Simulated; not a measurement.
# The substitutional impurity N_F in MgF2 (P4_2/mnm) at charge 0, part 2 of 2

How does the lattice of MgF2 (P4_2/mnm) respond to N_F at charge 0, and which states lie at the filling edge? The model is a cell of 72 host atoms with 1 F taken out and 1 N put in.

Plane-wave PAW DFT, PBEsol; relaxation and single points of a defect supercell.

So far: Set-up; Relaxation, PBEsol.

## (3) Single point

Level of this step: plane-wave PAW DFT, PBEsol; single point of a neutral defect supercell on the structure relaxed with PBEsol; PAW set soft_1.

The relaxed structure is kept and the sampling changed to a 2×2×2 shifted mesh. This run also reports how far each state near the gap is spread.

The sampling is now a 2×2×2 shifted mesh.

Contents of q0.point/input.yaml:

```yaml
crystal:
  checkpoint: "../q0.relax_smeared.run"
  host: checkpoint
basis:
  ecutwfc: 420
  xc_grid: 2
hamiltonian:
  xc: pbesol
  pseudopotentials: { kind: paw, paw: { folder: soft_1 }, xc_functional: pbe }
kpoints:
  mp_grid: { grid: [2, 2, 2], shift: [0.5, 0.5, 0.5] }
scf:
  occupations: { method: fermi_dirac, width: 0.01 }
  max_iter: 60
output:
  forces: true
  eigenvalues: true
  charged_corrections:
    epsilon: [2.03, 2.03, 2.06]
    static_epsilon: [5.73, 5.73, 4.84]
    defect_position: [0.401731, 0.598269, 0.5]
  eigenstates: { localisation: true }
  populations: true
  band_densities: [{ bands: [v1, v1] }, { bands: [c1, c1] }]
  write_density: true
  write_potential: true
  volumetric_format: npy
checkpoint:
  read: "../q0.relax_smeared.run"
  write: "../q0.point.run"
  compress: false
  write_wavefunctions: false
  write_every: 100000
```

On the command line:

```sh
> dft run input.yaml --threads 4 --pin off --max-ram 15073MiB --backend cpu --events-out ev --progress --plain --runs-dir out
```

Numbers of over 12 decimals in the logs are rounded to 6 here.

The log of the run:

```text
[...]
crystal.checkpoint: the structure is that of <dir>, a `relax` run, at its step 4: its result, under pbesol at a charge of 0 e; 72 atoms read, 0 with a starting moment; crystal.structure_sha256 for this input is
[...]
Crystal: 72 atoms, lattice volume = 791.292 Å³
Basis set: ecut = 420 eV, 15483 PW (Γ), exchange–correlation on 128×128×128 points (8 copies of the dense FFT grid, shifted against one another)
Bands: 359, of which v1, the nominal top of the filled ones, is band 287 counted from 1 (286 counted from 0)
Symmetry: 1 space group operations
[...]
k-points: 4 of 8 (time reversal used)
[...]
Stability of the state it starts from, as read at its close in the unpolarized treatment: not read negative (Ritz values of 1 − χ₀K, real part plus size of imaginary part, from 1.0 to 1.2, by its mixing steps under no symmetry)
[...]
iter 1 solved again at ethr=4.83e-7 eV; its pass at ethr=3.10e-3 eV (dr2=2.77e-3 eV) is discarded
[...]
SCF iter  10: F=-84001.747691 eV  HF=-84001.747691 eV  |F-HF|=5.50e-8  |Δ(HF+E_count)|=   1.91e-9  Δρ=3.16e-6  dr2=9.02e-8  ethr=1.74e-11  ⟨swp⟩=7.0  Hψ=7580  notcnv=0
SCF 1 converged in 10 iterations: F = -84001.747691 eV  dr2 = 9.02e-8
[...]
SCF converged after 10 iterations
Free energy (F): -84001.747691 eV
[...]
Internal energy: -84001.731088 eV  (E = F + TS)
E sigma→0 (E₀):  -84001.739389 eV
Entropy (-TS):   -0.016603 eV (-0.231 meV/atom)
Fermi energy:    4.341990 eV
[...]
--- Forces (eV/Å), atoms counted from 1 ---
  atom   1  Mg    -0.00015007     0.00139914     0.00580080
  atom   2  Mg     0.00102847    -0.00175878     0.00118614
  [... 6 atoms left out ...]
  atom   9  F      0.00195412     0.00098855    -0.00087235
  [... 5 atoms left out ...]
  atom  15  F      0.00315430     0.00092766     0.00112934
  [... 9 atoms left out ...]
  atom  25  Mg    -0.00398124    -0.00488690    -0.00065722
  [... 2 atoms left out ...]
  atom  28  N      0.00080727     0.00010314     0.00010481
  atom  29  F      0.00000214    -0.00002830    -0.00243715
  [... 18 atoms left out ...]
  atom  48  F      0.00500799    -0.00364508    -0.00015751
  [... 13 atoms left out ...]
  atom  62  Mg    -0.00802165     0.00581147     0.00598104
  [... 2 atoms left out ...]
  atom  65  F      0.00172445     0.00241649    -0.00154076
  [... 2 atoms left out ...]
  atom  68  Mg    -0.00224796     0.00723645    -0.00849287
  [... 2 atoms left out ...]
  atom  71  F      0.00145732    -0.00067112     0.00532018
  [... 1 atom left out ...]
  max |Σ_I F_I| component: 9.16e-5 eV/Å
--- Band table (eV) ---
[...]
[... further k-points left out ...]
--- Löwdin populations: 72 sites ---
  site symbol       q [e]
     0     Mg      8.3441
     1     Mg      8.3441
  [... 6 atoms left out ...]
     8      F      7.7631
  [... 5 atoms left out ...]
    14      F      7.7632
  [... 9 atoms left out ...]
    24     Mg      8.3757
  [... 2 atoms left out ...]
    27      N      5.7971
    28      F      7.7674
  [... 18 atoms left out ...]
    47      F      7.7763
  [... 13 atoms left out ...]
    61     Mg      8.3713
  [... 2 atoms left out ...]
    64      F      7.7631
  [... 2 atoms left out ...]
    67     Mg      8.3713
  [... 2 atoms left out ...]
    70      F      7.7630
  [... 1 atom left out ...]
  spilling = 0.004300 (of n_electrons = 574.000000)
--- Band densities, each state counted as filled ---
  window                                       electrons  max residual (eV)  cut levels
  bands: [v1, v1]                               2.000000             3.4e-9           0
  bands: [c1, c1]                               2.000000             3.3e-9           0
```

Run time: 1.8 min. Hardware: 4 threads of Arm Neoverse V1, shared host; peak memory 4.9 GiB; 7 min of CPU time.

Reading the cycles: dr2 is the Hartree energy of the density residual (eV), the measure of convergence; HF is the Harris–Foulkes estimate of the energy, which meets the free energy F at convergence.

Under PBEsol at a 2×2×2 shifted mesh the largest force component on this structure is 0.01 eV/Å.

States next to the filling edge at the first k-point, on the run's own zero (eigenstates.tsv). The participation number counts the atoms that a state is spread over, of 72; bands count from 0.

| spin | band | energy (eV) | occupation | participation | largest share on | share |
| --- | --- | --- | --- | --- | --- | --- |
| both | 282 | 1.883 | 2.00 | 31.8 | F3 | 0.06 |
| both | 283 | 1.920 | 2.00 | 27.0 | F23 | 0.07 |
| both | 284 | 2.094 | 2.00 | 44.1 | F23 | 0.03 |
| both | 285 | 4.099 | 2.00 | 1.8 | N28 | 0.73 |
| both | 286 | 4.324 | 1.71 | 1.6 | N28 | 0.79 |
| both | 287 | 4.359 | 0.30 | 1.4 | N28 | 0.84 |
| both | 288 | 9.764 | 0.00 | 70.1 | F40 | 0.02 |
| both | 289 | 10.963 | 0.00 | 59.8 | F54 | 0.03 |
| both | 290 | 10.997 | 0.00 | 55.2 | F60 | 0.04 |
| both | 291 | 11.109 | 0.00 | 58.7 | F72 | 0.03 |
| both | 292 | 11.979 | 0.00 | 59.9 | F46 | 0.03 |

Löwdin populations of the atoms near the centre, and their excess over far atoms of the same element, which can also hold differences between inequivalent host sites (the log counts sites from 0):

| atom | distance from the centre (Å) | electrons | excess |
| --- | --- | --- | --- |
| N28 | 0.06 | 5.797 | - |
| Mg62 | 2.06 | 8.371 | 0.027 |
| Mg68 | 2.06 | 8.371 | 0.027 |
| Mg25 | 2.11 | 8.376 | 0.032 |
| F48 | 2.66 | 7.776 | 0.000 |
| F71 | 2.81 | 7.763 | -0.013 |
| F65 | 2.82 | 7.763 | -0.013 |
| F9 | 2.82 | 7.763 | -0.013 |

Electrostatic potential energy in the ab plane at fractional z = 0.500, through the centre, with atoms of Mg and F and N within 0.45 Å of it. With pseudopotentials it is smooth inside the atoms' cores, unlike the true potential.

Ten even steps from '0' (-57 eV) to '9' (11 eV), each cell a mean:
```
97669999999999867999999999
84237999999999523799999999
94236999999999422699999999
98668767899999756887789999
99997202699999999841268999
99986000589999999710048999
99997202699999999720058999
99998767887799999875588889
99999999842379999998885348
99999999730279999999984227
99999999853589999999996458
99999999998999999999999899
98669999999999977999999999
95236999999999633699999999
95226999999999522599999999
98668877899999855787889999
99998412689999999852268999
99997100489999999710038999
99997200589999999720048999
99998645887899999874578889
99999988853479999998885348
99999999842269999999984226
99999999964589999999996448
99999999999999999999999999
```
Columns run along a (9.3 Å; values clipped at the 3rd and 97th percentile), rows up along b (9.3 Å). Atoms in or near the plane, at fractional coordinates: Mg at (0.25, 0.25), F at (0.40, 0.10), F at (0.10, 0.40), Mg at (0.24, 0.76), N at (0.40, 0.60), F at (0.09, 0.91), Mg at (0.75, 0.25), F at (0.90, 0.10), F at (0.60, 0.40), Mg at (0.75, 0.75), F at (0.90, 0.60), F at (0.60, 0.90).

Valence density in the ab plane at fractional z = 0.500, through the centre, with atoms of Mg and F and N within 0.45 Å of it. It is the smooth field of the valence electrons, not physical close to the nuclei.

Ten steps, logarithmic in the rise over the least value, from '0' (0 e/Å³) to '9' (25 e/Å³), each cell a mean:
```
13542000000001344200000000
26874100000002577410000000
26874100000002687410000000
13542111000001355311000000
01111686200000122146620000
00002898300000000179940000
00001686211000000168831100
00000122233210000013312331
10000001355421000000025763
10000001245531000000036874
10000000134431000000025653
01110000012211011000002321
13442000000001244200000000
25774100000002477410000000
25875100000002588520000000
13553110000001365411000000
01111465200000122136620000
00001798400000000169940000
00001688311000000168841100
00000133123310000014312331
10000000257631000000025763
10000000368741000000036874
10000000246531000000024653
01110000012210111000001221
```
Columns run along a (9.3 Å), rows up along b (9.3 Å). Atoms in or near the plane, at fractional coordinates: Mg at (0.25, 0.25), F at (0.40, 0.10), F at (0.10, 0.40), Mg at (0.24, 0.76), N at (0.40, 0.60), F at (0.09, 0.91), Mg at (0.75, 0.25), F at (0.90, 0.10), F at (0.60, 0.40), Mg at (0.75, 0.75), F at (0.90, 0.60), F at (0.60, 0.90).

From the caveats of place-levels on the PBEsol run of this state at a 2×2×2 shifted mesh, each cut to its opening words:

- charge 0: its displacements don't fall off away from the defect: farther atoms stand 0.017 Å off the host's places

## (4) What came out

```yaml
charge: 0
total_moment: none, the run has no spin polarisation
energy_over_the_lowest_state_of_this_charge_uncorrected: 1.19 eV
energy_gained_in_the_first_finished_relaxation_of_this_state_as_set_up: 0.99 eV, from the randomly displaced start
largest_displacement_from_the_ideal_sites: 0.12 Å
neighbours_of_n28: Mg 2.05, Mg 2.10, Mg 2.10, F 2.72, F 2.84, F 2.84, F 2.84, F 2.84, F 2.84, F 2.85, F 2.85, F 2.85 Å
move_of_n28_off_its_site: 0.06 Å
states_at_the_filling_edge: filled in part
```

**Reading.** At charge 0 the cell relaxes by 0.99 eV from its start (a figure that depends in part on that start) in its first finished relaxation; after the last one (PBEsol) atoms stand up to 0.12 Å from the ideal sites. place-levels (PBEsol) holds charge 0 at 2 μB (lowest) and 0 μB (1.19 eV over the lowest), and puts (+1/0) at 1.69 eV and (0/−1) at 4.31 eV above the valence top, with a gap of 6.89 eV. Another run of this charge, with another spin or start, lies 1.19 eV lower under PBEsol at a 2×2×2 shifted mesh, so this is not the ground state. The energy fell by 0.989 eV from the randomly displaced start; against the sites as typed, Mg25 ends farthest off, by 0.12 Å. Under PBEsol at a 2×2×2 shifted mesh, some levels at the filling edge are filled in part, under a smearing of 0.01 eV. Fixed occupations did not converge here, and a width of 0.01 eV did. Keep in mind: PBEsol makes the gap too small and tends to spread out bound carriers.

[Logs are printed without paths, hosts, clocks, repeated set-up lines and the standing remarks that a program may print on its own settings, such as how far it seeks lower states.]

[Hosts, paths, dates, database ids (printed as entryN), source tags and the programs' standing remarks are cut or masked in the printed files.]

[A defect's name tells the site on which it was built; relaxed atoms can leave that site.]

[For some hosts the program warned that the k-mesh of the response run may be too coarse for force constants and the static dielectric constant; such warnings are not shown here.]
